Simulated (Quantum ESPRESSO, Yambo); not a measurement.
An input for Yambo 5.3.0 (TlBr (Pm-3m)):

```
HF_and_locXC
gw0
dyson
cohsex
em1s
rim_cut
RandQpts= 1000000
RandGvec= 1 RL
EXXRLvcs= 76 Ry
VXCRLvcs= 304 Ry
Chimod= "HARTREE"
% BndsRnXs
 1 | 252 |
%
NGsBlkXs= 11.5 Ry
% LongDrXs
 1 | 1 | 1 |
%
% GbndRnge
 1 | 252 |
%
DysSolver= "n"
ExtendOut
% QPkrange
 3 | 3 | 35 | 42 |
 10 | 10 | 35 | 42 |
 1 | 1 | 35 | 42 |
%
```

```sh
OMP_NUM_THREADS=1 mpirun -n 4 yambo -F gw8.in -J gw8 -C gw8 > gw8.log
```

The stored states that it reads are on a 4×4×4 mesh. It takes space group Pm-3m (No. 221, cubic). Conventional cell: a = 3.980 Å, b = 3.980 Å, c = 3.980 Å, α = 90.00°, β = 90.00°, γ = 90.00°. Nearest to Tl lie 8 Br at 3.45 Å. Nearest to Br lie 8 Tl at 3.45 Å. Farther neighbours and most contacts between anions are not listed.

Question: Estimate wall time and host memory on 4 MPI ranks of Arm Neoverse V1, shared host.

It took 11 min; on shared hardware allow 5.3 min to 21 min. Peak host memory was 3.4 GiB.

The screening grows as filled bands × empty bands × pairs of k points, times the square of the screening basis for the matrix.

[Paths, hosts, dates, memory and timing lines, banners, echoed tables and standing remarks are left out of the program output.]

[Logs are printed without paths, hosts, clocks, repeated set-up lines and the standing remarks that a program may print on its own settings, such as how far it seeks lower states.]

[Runs of the session that timed out or met a known fault of the program may be left out.]

[Hosts, paths, dates, database ids (printed as entryN), source tags and the programs' standing remarks are cut or masked in the printed files.]

[This study's Quantum ESPRESSO runs used version 7.5.]
